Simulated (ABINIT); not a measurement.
# A GW chain in ABINIT: TePb (Fm-3m), part 2 of 3

Aim: the G0W0 gap of TePb (Fm-3m) on LDA, step by step.

ABINIT 10.8.3; LDA and many-body steps on it, plane waves. Known limits of the many-body steps: not at the basis limit; model gap, bands may invert with spin-orbit coupling; exchange with frozen shells missing; mesh may overstate the screening; no spin-orbit coupling; coarse k mesh.

So far. Step 2 (Ground state): The gap is direct, at (0.500, 0.000, 0.000).

## Step 3: Bands along the symmetry lines

Level of this step: DFT, LDA, plane waves, norm-conserving pseudopotentials (ABINIT).

The cheap functional maps the bands first; the places of the edges decide which points the dearer methods must see.

The input, run.abi:

```
acell 3*1.0 Angstrom
rprim 
  0.000000000000 3.231000000000 3.231000000000
  3.231000000000 -0.000000000000 3.231000000000
  3.231000000000 3.231000000000 -0.000000000000
ntypat 2
znucl 52 82
natom 2
typat 1 2
xred 
  0.500000000000 0.500000000000 0.500000000000
  0.000000000000 0.000000000000 0.000000000000
pp_dirpath "pseudos"
pseudos "Te.upf, Pb.upf"
ecut 34
iscf -2
irdden 1
kptopt 0
nkpt 50
kpt 
  0.00000000 0.00000000 0.00000000
  0.06250000 0.00000000 0.06250000
  0.12500000 0.00000000 0.12500000
  0.18750000 0.00000000 0.18750000
  0.25000000 0.00000000 0.25000000
  0.31250000 0.00000000 0.31250000
  0.37500000 0.00000000 0.37500000
  0.43750000 0.00000000 0.43750000
  0.50000000 0.00000000 0.50000000
  0.51562500 0.03125000 0.51562500
  0.53125000 0.06250000 0.53125000
  0.54687500 0.09375000 0.54687500
  0.56250000 0.12500000 0.56250000
  0.57812500 0.15625000 0.57812500
  0.59375000 0.18750000 0.59375000
  0.60937500 0.21875000 0.60937500
  0.62500000 0.25000000 0.62500000
  0.37500000 0.37500000 0.75000000
  0.32812500 0.32812500 0.65625000
  0.28125000 0.28125000 0.56250000
  0.23437500 0.23437500 0.46875000
  0.18750000 0.18750000 0.37500000
  0.14062500 0.14062500 0.28125000
  0.09375000 0.09375000 0.18750000
  0.04687500 0.04687500 0.09375000
  0.00000000 0.00000000 0.00000000
  0.06250000 0.06250000 0.06250000
  0.12500000 0.12500000 0.12500000
  0.18750000 0.18750000 0.18750000
  0.25000000 0.25000000 0.25000000
  0.31250000 0.31250000 0.31250000
  0.37500000 0.37500000 0.37500000
  0.43750000 0.43750000 0.43750000
  0.50000000 0.50000000 0.50000000
  0.50000000 0.46875000 0.53125000
  0.50000000 0.43750000 0.56250000
  0.50000000 0.40625000 0.59375000
  0.50000000 0.37500000 0.62500000
  0.50000000 0.34375000 0.65625000
  0.50000000 0.31250000 0.68750000
  0.50000000 0.28125000 0.71875000
  0.50000000 0.25000000 0.75000000
  0.50000000 0.21875000 0.71875000
  0.50000000 0.18750000 0.68750000
  0.50000000 0.15625000 0.65625000
  0.50000000 0.12500000 0.62500000
  0.50000000 0.09375000 0.59375000
  0.50000000 0.06250000 0.56250000
  0.50000000 0.03125000 0.53125000
  0.50000000 0.00000000 0.50000000
istwfk *1
nband 22
nbdbuf 2
tolwfr 1e-08
nstep 40
prtwf 0
prtvol 0
indata_prefix "in"
outdata_prefix "out"
tmpdata_prefix "tmp"
```

The run is started by

```sh
$ OMP_NUM_THREADS=1 mpirun -n 4 abinit run.abi > log
```

Numbers of over 12 decimals in the logs are rounded to 6 here.

The log of the run:

```text
.Version 10.8.3 of ABINIT. v10.8.2 released Aug 2026.

 Symmetries : space group Fm -3 m (#225); Bravais cF (face-center cubic)
[... echo of the input left out ...]
== DATASET  1 ==================================================================
-   mpi_nproc: 4, omp_nthreads: 1 (-1 if OMP is not activated)

--- !DatasetInfo
iteration_state: {dtset: 1, }
dimensions: {natom: 2, nkpt: 50, mband: 22, nsppol: 1, nspinor: 1, nspden: 1, mpw: 4338, }
cutoff_energies: {ecut:  34.0, pawecutdg:  -1.0, }
electrons: {nelect:   3.00000000E+01, charge:   0.00000000E+00, occopt:   1.00000000E+00, tsmear:   1.00000000E-02, }

 Real(R)+Recip(G) space primitive vectors, cartesian coordinates (Bohr,Bohr^-1):
 R(1)=  0.0000000  6.1057051  6.1057051  G(1)= -0.0818906  0.0818906  0.0818906
 R(2)=  6.1057051  0.0000000  6.1057051  G(2)=  0.0818906 -0.0818906  0.0818906
 R(3)=  6.1057051  6.1057051  0.0000000  G(3)=  0.0818906  0.0818906 -0.0818906
 Unit cell volume ucvol=  4.5523692E+02 bohr^3
 Angles (23,13,12)=  6.00000000E+01  6.00000000E+01  6.00000000E+01 degrees

 getcut: wavevector=  0.0000  0.0000  0.0000  ngfft=  48  48  48
         ecut(hartree)=     34.000   => boxcut(ratio)=   2.11780

--- Pseudopotential description ------------------------------------------------
- Te Generated using ONCVPSP code by D. R. Hamann
- 52.00000  16.00000  180309                  znucl, zion, pspdat
12 -1012 2 -1 1278                            pspcod,pspxc,lmax,lloc,mmax
     nproj     2     2     2
  pspatm : epsatm=   36.15519577
         --- l  ekb(1:nproj) -->
             0    6.378114    0.800275
             1    5.754725    1.077586
             2   -5.964186   -1.845108
 pspatm: atomic psp has been read  and splines computed

- Pb Generated using ONCVPSP code by D. R. Hamann
- 82.00000  14.00000  180309                  znucl, zion, pspdat
12 -1012 2 -1 1638                            pspcod,pspxc,lmax,lloc,mmax
     nproj     2     2     2
  pspatm : epsatm=   44.14136491
         --- l  ekb(1:nproj) -->
[...]
pspatm: atomic psp has been read  and splines computed

--------------------------------------------------------------------------------

================================================================================
 prteigrs : about to open file out_EIG
 Non-SCF case, kpt    1 (  0.00000  0.00000  0.00000), residuals and eigenvalues=
  1.97E-09  5.12E-09  9.94E-10  1.59E-09  2.32E-09  5.50E-09  6.88E-09  1.59E-09
  3.31E-09  8.23E-09  2.89E-09  5.68E-09  2.83E-09  5.08E-09  7.38E-09  4.76E-09
  4.14E-09  9.30E-09  8.78E-09  4.75E-09  5.66E-09  5.07E-05
 -1.1828E+00 -1.1828E+00 -1.1826E+00 -1.1826E+00 -1.1826E+00 -4.6734E-01
 -4.6734E-01 -4.6689E-01 -4.6689E-01 -4.6689E-01 -3.0080E-01 -6.8403E-02
[...]
3.5823E-01  3.5823E-01  3.5823E-01  4.1666E-01
 Non-SCF case, kpt    2 (  0.06250  0.00000  0.06250), residuals and eigenvalues=
  8.61E-09  8.59E-09  2.48E-09  3.98E-09  7.27E-09  3.08E-09  8.02E-09  2.43E-09
[...]
3.4703E-01  3.6634E-01  3.6634E-01  4.2685E-01
 Non-SCF case, kpt    3 (  0.12500  0.00000  0.12500), residuals and eigenvalues=
[...]
3.2741E-01  3.8809E-01  3.8809E-01  4.3287E-01
[...]
Non-SCF case, kpt   49 (  0.50000  0.03125  0.53125), residuals and eigenvalues=
[...]
Non-SCF case, kpt   50 (  0.50000  0.00000  0.50000), residuals and eigenvalues=
[...]
--- !ResultsGS
iteration_state: {dtset: 1, }
comment   : Summary of ground state results
lattice_vectors:
- [  0.0000000,   6.1057051,   6.1057051, ]
- [  6.1057051,  -0.0000000,   6.1057051, ]
- [  6.1057051,   6.1057051,  -0.0000000, ]
lattice_lengths: [   8.63477,    8.63477,    8.63477, ]
lattice_angles: [ 60.000,  60.000,  60.000, ] # degrees, (23, 13, 12)
lattice_volume:   4.5523692E+02
convergence: {deltae:  0.000E+00, res2:  0.000E+00, residm:  9.976E-09, diffor:  0.000E+00, }
etotal    :  -1.74919342E+02
entropy   :   0.00000000E+00
fermie    :   1.42413081E-01
cartesian_stress_tensor: null
pressure_GPa: null
xred      :
- [  5.0000E-01,   5.0000E-01,   5.0000E-01, Te]
- [  0.0000E+00,   0.0000E+00,   0.0000E+00, Pb]
cartesian_forces: null
force_length_stats: {min: null, max: null, mean: null, }

 Integrated electronic density in atomic spheres:
 ------------------------------------------------
 Atom  Sphere_radius  Integrated_density
[...]
================================================================================

 ----iterations are completed or convergence reached----

 Mean square residual over all n,k,spin=   51.139E-10; max=  99.761E-10
 reduced coordinates (array xred) for    2 atoms
       0.500000000000      0.500000000000      0.500000000000
       0.000000000000      0.000000000000      0.000000000000

 cartesian coordinates (angstrom) at end:
    1      3.231000     3.231000     3.231000
    2      0.000000     0.000000     0.000000
 length scales=  1.889726125908  1.889726125908  1.889726125908 bohr
              =  1.000000000000  1.000000000000  1.000000000000 angstroms
 prteigrs : about to open file out_EIG
 Eigenvalues (hartree) for nkpt=  50  k points:
 kpt#   1, nband= 22, wtk=  1.00000, kpt=  0.0000  0.0000  0.0000 (reduced coord)
[...]
kpt#   2, nband= 22, wtk=  1.00000, kpt=  0.0625  0.0000  0.0625 (reduced coord)
[...]
kpt#   3, nband= 22, wtk=  1.00000, kpt=  0.1250  0.0000  0.1250 (reduced coord)
[...]
kpt#  49, nband= 22, wtk=  1.00000, kpt=  0.5000  0.0313  0.5313 (reduced coord)
[...]
0.33571    0.34218    0.38449    0.52708    0.54162    0.54879
 kpt#  50, nband= 22, wtk=  1.00000, kpt=  0.5000  0.0000  0.5000 (reduced coord)
  -1.18284   -1.18282   -1.18262   -1.18259   -1.18259   -0.46975   -0.46726   -0.46692
  -0.46592   -0.46592   -0.23939   -0.12925   -0.02222    0.04063    0.04063    0.26425
   0.34148    0.34148    0.38546    0.52406    0.54506    0.55316

== END DATASET(S) ==============================================================
================================================================================

 -outvars: echo values of variables after computation  --------
            nband          22
             nkpt          50
          spgroup         225
 [... the other variables as echoed above ...]

 Calculation completed.
```

Wall time 5.9 min (4 MPI ranks of Intel Xeon at 2.80GHz (Skylake/Cascade Lake), shared host); peak memory 0.36 GiB; 3.6 min of CPU time.

This step gave:

- gap: 0.6555 eV
- k of the valence top: 0.5, 0.5, 0.5
- k of the conduction bottom: 0.5, 0.5, 0.5
- least direct gap: 0.6555 eV

The gap is 0.656 eV, as in the run before at this level.

Electronic bands along the path, in eV, zero at the top of the highest filled band:

```tsv
point	band 12	band 13	band 14	band 15	band 16	band 17	band 18	band 19
Γ	-5.74	-1.31	-1.31	-1.31	4.03	4.03	4.03	5.87
halfway	-6.95	-2.12	-2.12	-1.39	2.54	4.09	4.46	4.46
X	-7.39	-4.48	-2.77	-2.77	3.32	5.42	5.42	6.61
halfway	-7.61	-4.38	-2.64	-2.57	3.62	4.87	5.00	6.41
U	-8.04	-4.10	-2.27	-2.07	3.54	3.75	5.14	5.89
jump to K	-8.04	-4.10	-2.27	-2.07	3.54	3.75	5.14	5.89
halfway	-7.40	-2.43	-0.70	-0.12	1.26	1.60	4.22	6.14
Γ	-5.74	-1.31	-1.31	-1.31	4.03	4.03	4.03	5.87
halfway	-7.10	-1.14	-1.14	-0.66	2.07	2.42	2.42	5.99
L	-8.65	-0.84	-0.84	0.00	0.66	1.24	1.24	8.37
halfway	-8.40	-2.75	-2.55	-0.43	1.28	3.53	3.99	6.89
W	-8.07	-3.76	-3.76	-0.32	1.61	5.22	5.22	6.83
halfway	-7.75	-4.29	-3.11	-1.83	3.63	3.94	5.73	6.22
X	-7.39	-4.48	-2.77	-2.77	3.32	5.42	5.42	6.61
```

The electronic bands as a text plot (rows in eV, shown from -8.0 to 5.9 only):

```
    5.6 |++        +++     +     +++++++++++               ++++++
    5.0 |  ++   +++   +++++ ++                          ++++   ++
    4.4 |    +++        +     +++                      +    + +
    3.8 |++++ ++++     ++++      ++++++++             +      ++
    3.3 | +       +++++   +              ++          ++        ++
    2.7 |     ++           +       ++      ++        +
    2.1 |  ++               ++   ++         +++     +      ++
    1.5 |    +                +++            ++++ ++  +++++
    1.0 |                                      +++++++
    0.4 |                                        +
   -0.2 |    *                *****          **************
   -0.8 | ***               *********      *********       **
   -1.4 |**** **           ***     **********     ***
   -1.9 |    ***         ***     **                 **       **
   -2.5 |       ***********     *                    **        **
   -3.1 |                   ****                       *     ***
   -3.7 |         *        *                            *****
   -4.2 |          ********                                 *****
   -4.8 |
   -5.4 |
   -6.0 |****                        ******
   -6.6 |    *                     **      *
   -7.1 |     ********          ***         *                   *
   -7.7 |             ****    **             **             ****
         Γ           X  U|K            Γ         L        W     X
```

## Step 4: Empty states on the mesh, 4×4×4 mesh, 46 bands

The sums over transitions need many empty states on a uniform mesh; this step solves for them.

The input, run.abi:

```
acell 3*1.0 Angstrom
rprim 
  0.000000000000 3.231000000000 3.231000000000
  3.231000000000 -0.000000000000 3.231000000000
  3.231000000000 3.231000000000 -0.000000000000
ntypat 2
znucl 52 82
natom 2
typat 1 2
xred 
  0.500000000000 0.500000000000 0.500000000000
  0.000000000000 0.000000000000 0.000000000000
pp_dirpath "pseudos"
pseudos "Te.upf, Pb.upf"
ecut 34
ngkpt 4 4 4
nshiftk 1
shiftk 0 0 0
kptopt 1
chksymbreak 0
iscf -2
irdden 1
istwfk *1
nband 46
nbdbuf 4
tolwfr 1e-09
nstep 60
prtvol 0
indata_prefix "in"
outdata_prefix "out"
tmpdata_prefix "tmp"
```

The log of the run:

```text
.Version 10.8.3 of ABINIT. v10.8.2 released Aug 2026.

 Symmetries : space group Fm -3 m (#225); Bravais cF (face-center cubic)
[... echo of the input left out ...]
== DATASET  1 ==================================================================
-   mpi_nproc: 4, omp_nthreads: 1 (-1 if OMP is not activated)

--- !DatasetInfo
iteration_state: {dtset: 1, }
dimensions: {natom: 2, nkpt: 8, mband: 46, nsppol: 1, nspinor: 1, nspden: 1, mpw: 4338, }
cutoff_energies: {ecut:  34.0, pawecutdg:  -1.0, }
electrons: {nelect:   3.00000000E+01, charge:   0.00000000E+00, occopt:   1.00000000E+00, tsmear:   1.00000000E-02, }

 Real(R)+Recip(G) space primitive vectors, cartesian coordinates (Bohr,Bohr^-1):
 R(1)=  0.0000000  6.1057051  6.1057051  G(1)= -0.0818906  0.0818906  0.0818906
 R(2)=  6.1057051  0.0000000  6.1057051  G(2)=  0.0818906 -0.0818906  0.0818906
 R(3)=  6.1057051  6.1057051  0.0000000  G(3)=  0.0818906  0.0818906 -0.0818906
 Unit cell volume ucvol=  4.5523692E+02 bohr^3
 Angles (23,13,12)=  6.00000000E+01  6.00000000E+01  6.00000000E+01 degrees

 getcut: wavevector=  0.0000  0.0000  0.0000  ngfft=  48  48  48
         ecut(hartree)=     34.000   => boxcut(ratio)=   2.11780

--- Pseudopotential description ------------------------------------------------
- Te Generated using ONCVPSP code by D. R. Hamann
- 52.00000  16.00000  180309                  znucl, zion, pspdat
12 -1012 2 -1 1278                            pspcod,pspxc,lmax,lloc,mmax
     nproj     2     2     2
  pspatm : epsatm=   36.15519577
         --- l  ekb(1:nproj) -->
             0    6.378114    0.800275
             1    5.754725    1.077586
             2   -5.964186   -1.845108
 pspatm: atomic psp has been read  and splines computed

- Pb Generated using ONCVPSP code by D. R. Hamann
- 82.00000  14.00000  180309                  znucl, zion, pspdat
12 -1012 2 -1 1638                            pspcod,pspxc,lmax,lloc,mmax
     nproj     2     2     2
  pspatm : epsatm=   44.14136491
         --- l  ekb(1:nproj) -->
[...]
pspatm: atomic psp has been read  and splines computed

--------------------------------------------------------------------------------

================================================================================
 prteigrs : about to open file out_EIG
 Non-SCF case, kpt    1 (  0.00000  0.00000  0.00000), residuals and eigenvalues=
  1.09E-10  2.85E-10  2.45E-10  2.20E-10  2.24E-10  3.31E-10  5.54E-10  1.53E-10
  8.22E-10  8.67E-10  4.95E-10  2.13E-10  2.36E-10  3.71E-10  7.70E-10  5.03E-10
  6.05E-10  6.63E-10  2.46E-10  3.67E-10  8.42E-10  5.63E-10  2.81E-10  2.84E-10
[...]
4.99E-10  7.07E-10  4.09E-09  9.16E-08  1.25E-04  4.43E-04
 -1.1828E+00 -1.1828E+00 -1.1826E+00 -1.1826E+00 -1.1826E+00 -4.6734E-01
 -4.6734E-01 -4.6689E-01 -4.6689E-01 -4.6689E-01 -3.0080E-01 -6.8403E-02
[...]
1.0828E+00  1.0915E+00  1.0915E+00  1.0915E+00  1.1820E+00  1.1820E+00
  1.1820E+00  1.2207E+00  1.2768E+00  1.2881E+00
 prteigrs : prtvol=0 or 1, do not print more k-points.

--- !ResultsGS
iteration_state: {dtset: 1, }
comment   : Summary of ground state results
lattice_vectors:
- [  0.0000000,   6.1057051,   6.1057051, ]
- [  6.1057051,  -0.0000000,   6.1057051, ]
- [  6.1057051,   6.1057051,  -0.0000000, ]
lattice_lengths: [   8.63477,    8.63477,    8.63477, ]
lattice_angles: [ 60.000,  60.000,  60.000, ] # degrees, (23, 13, 12)
lattice_volume:   4.5523692E+02
convergence: {deltae:  0.000E+00, res2:  0.000E+00, residm:  9.996E-10, diffor:  0.000E+00, }
etotal    :  -1.74919342E+02
entropy   :   0.00000000E+00
fermie    :   1.42413081E-01
cartesian_stress_tensor: null
pressure_GPa: null
xred      :
- [  5.0000E-01,   5.0000E-01,   5.0000E-01, Te]
- [  0.0000E+00,   0.0000E+00,   0.0000E+00, Pb]
cartesian_forces: null
force_length_stats: {min: null, max: null, mean: null, }

 Integrated electronic density in atomic spheres:
 ------------------------------------------------
 Atom  Sphere_radius  Integrated_density
[...]
================================================================================

 ----iterations are completed or convergence reached----

 Mean square residual over all n,k,spin=   48.339E-11; max=  99.960E-11
 reduced coordinates (array xred) for    2 atoms
       0.500000000000      0.500000000000      0.500000000000
       0.000000000000      0.000000000000      0.000000000000

 cartesian coordinates (angstrom) at end:
    1      3.231000     3.231000     3.231000
    2      0.000000     0.000000     0.000000
 length scales=  1.889726125908  1.889726125908  1.889726125908 bohr
              =  1.000000000000  1.000000000000  1.000000000000 angstroms
 prteigrs : about to open file out_EIG
 Eigenvalues (hartree) for nkpt=   8  k points:
 kpt#   1, nband= 46, wtk=  0.01563, kpt=  0.0000  0.0000  0.0000 (reduced coord)
[...]
0.44191    0.85338    0.85338    0.85338    0.86840    0.86840    0.86840    0.93587
   0.93587    0.93587    0.95994    0.95994    1.08281    1.09154    1.09154    1.09154
   1.18197    1.18197    1.18197    1.22072    1.27675    1.28813
 prteigrs : prtvol=0 or 1, do not print more k-points.

== END DATASET(S) ==============================================================
================================================================================

 -outvars: echo values of variables after computation  --------
            nband          46
             nkpt           8
          spgroup         225
 [... the other variables as echoed above ...]

 Calculation completed.
```

Elapsed: 45 s, on 4 MPI ranks; peak memory 0.31 GiB.

Numbers from this step:

* gap: 0.6555 eV
* k of the valence top: 0.5, 0, 0
* k of the conduction bottom: 0.5, 0, 0
* least direct gap: 0.6555 eV
* k points computed: 8
* lowest point of the top converged band, above the valence top: 25.22 eV

On this mesh the gap is 0.656 eV.

## Step 5: Screening, 4×4×4 mesh, 42 bands, screening to 87.1 eV

The RPA dielectric matrix is built and inverted for each q.

This step: RPA screening on LDA, plane waves, norm-conserving pseudopotentials.

run.abi, as its differences from that of step 4:

```diff
@@ -20,10 +20,11 @@
 chksymbreak 0
-iscf -2
-irdden 1
 istwfk *1
-nband 46
-nbdbuf 4
-tolwfr 1e-09
-nstep 60
-prtvol 0
+occopt 1
+irdwfk 1
+optdriver 3
+nband 42
+ecuteps 3.2
+inclvkb 2
+awtr 1
+symchi 1
 indata_prefix "in"
```

The log of the run:

```text
.Version 10.8.3 of ABINIT. v10.8.2 released Aug 2026.

 Symmetries : space group Fm -3 m (#225); Bravais cF (face-center cubic)
[... echo of the input left out ...]
== DATASET  1 ==================================================================
-   mpi_nproc: 4, omp_nthreads: 1 (-1 if OMP is not activated)

--- !DatasetInfo
iteration_state: {dtset: 1, }
dimensions: {natom: 2, nkpt: 8, mband: 42, nsppol: 1, nspinor: 1, nspden: 1, mpw: 4338, }
cutoff_energies: {ecut:  34.0, pawecutdg:  -1.0, }
electrons: {nelect:   3.00000000E+01, charge:   0.00000000E+00, occopt:   1.00000000E+00, tsmear:   1.00000000E-02, }

 SCREENING: Calculation of the susceptibility and dielectric matrices

 Based on a program developped by R.W. Godby, V. Olevano, G. Onida, and L. Reining.
 Incorporated in ABINIT by V. Olevano, G.-M. Rignanese, and M. Torrent.
.Using double precision arithmetic ; gwpc =  8

[... cell and pseudopotentials left out ...]
--------------------------------------------------------------------------------

 ==== K-mesh for the wavefunctions ====
 Number of points in the irreducible wedge :     8
[... list of points left out ...]
 Together with 48 symmetry operations and time-reversal symmetry
 yields    64 points in the full Brillouin Zone.

 ==== Q-mesh for the screening function ====
 Number of points in the irreducible wedge :     8
[... list of points left out ...]
 Together with 48 symmetry operations and time-reversal symmetry
 yields    64 points in the full Brillouin Zone.

 setmesh: FFT mesh size selected  =    30x   30x   30
          total number of points  =        27000

 vcoul_init : cutoff-mode = AUXILIARY_FUNCTION
 q-points for optical limit:   1
     1)      0.000010    0.000020    0.000030

- screening: taking advantage of time-reversal symmetry
- Maximum band index for partially occupied states nbvw = 15
- Remaining bands to be divided among processors   nbcw = 27
- Number of bands treated by each node ~6

 Number of electrons calculated from density =   30.0000; Expected =   30.0000
 average of density, n =  0.065900
 r_s =    1.5358
 omega_plasma =   24.7627 [eV]

 calculating chi0 at frequencies [eV] :
  1    0.000000E+00    0.000000E+00
  2    0.000000E+00    2.476267E+01

--------------------------------------------------------------------------------
  q-point number  1        q = ( 0.000000, 0.000000, 0.000000) [r.l.u.]
--------------------------------------------------------------------------------
[... chi0 elements left out ...]
 For q-point:  0.000010 0.000020 0.000030
  dielectric constant =  43.5919
  dielectric constant without local fields =  47.0998

  Average fulfillment of the sum rule on Im[epsilon] for q-point    1 :     36.67  [%]
[... wings left out ...]
  q-point number  2        q = ( 0.250000, 0.000000, 0.000000) [r.l.u.]
--------------------------------------------------------------------------------
[... chi0 elements left out ...]
  Average fulfillment of the sum rule on Im[epsilon] for q-point    2 :     56.72  [%]

 [... 6 further q-points ...]
```

Wall time 65 s (4 MPI ranks); peak memory 0.73 GiB; 2.3 min of CPU time.

Numbers from this step:

- ε∞ with local fields, on this mesh, along the program's q direction: 43.59
- the same without local fields: 47.10
- plasma frequency: 24.76 eV
- plane waves in the screening matrix: 137

Local fields lower ε∞ by 7 %.

(Continued in part 3 of 3.)

[Paths, hosts, dates, memory and timing lines, banners, echoed tables and standing remarks are left out of the program output.]

[Logs are printed without paths, hosts, clocks, repeated set-up lines and the standing remarks that a program may print on its own settings, such as how far it seeks lower states.]

[Runs of the session that timed out or met a known fault of the program may be left out.]

[Hosts, paths, dates, database ids (printed as entryN), source tags and the programs' standing remarks are cut or masked in the printed files.]

[G0W0 gaps are taken among the corrected bands and points alone; a level outside them can change the order at an edge.]

[Where the unnamed code stands beside ABINIT at settings called matched, ABINIT's density can come from a denser mesh and the files from another edition; pairs whose starting gaps differed by over 0.03 eV were left out, so agreement reads better than it is.]
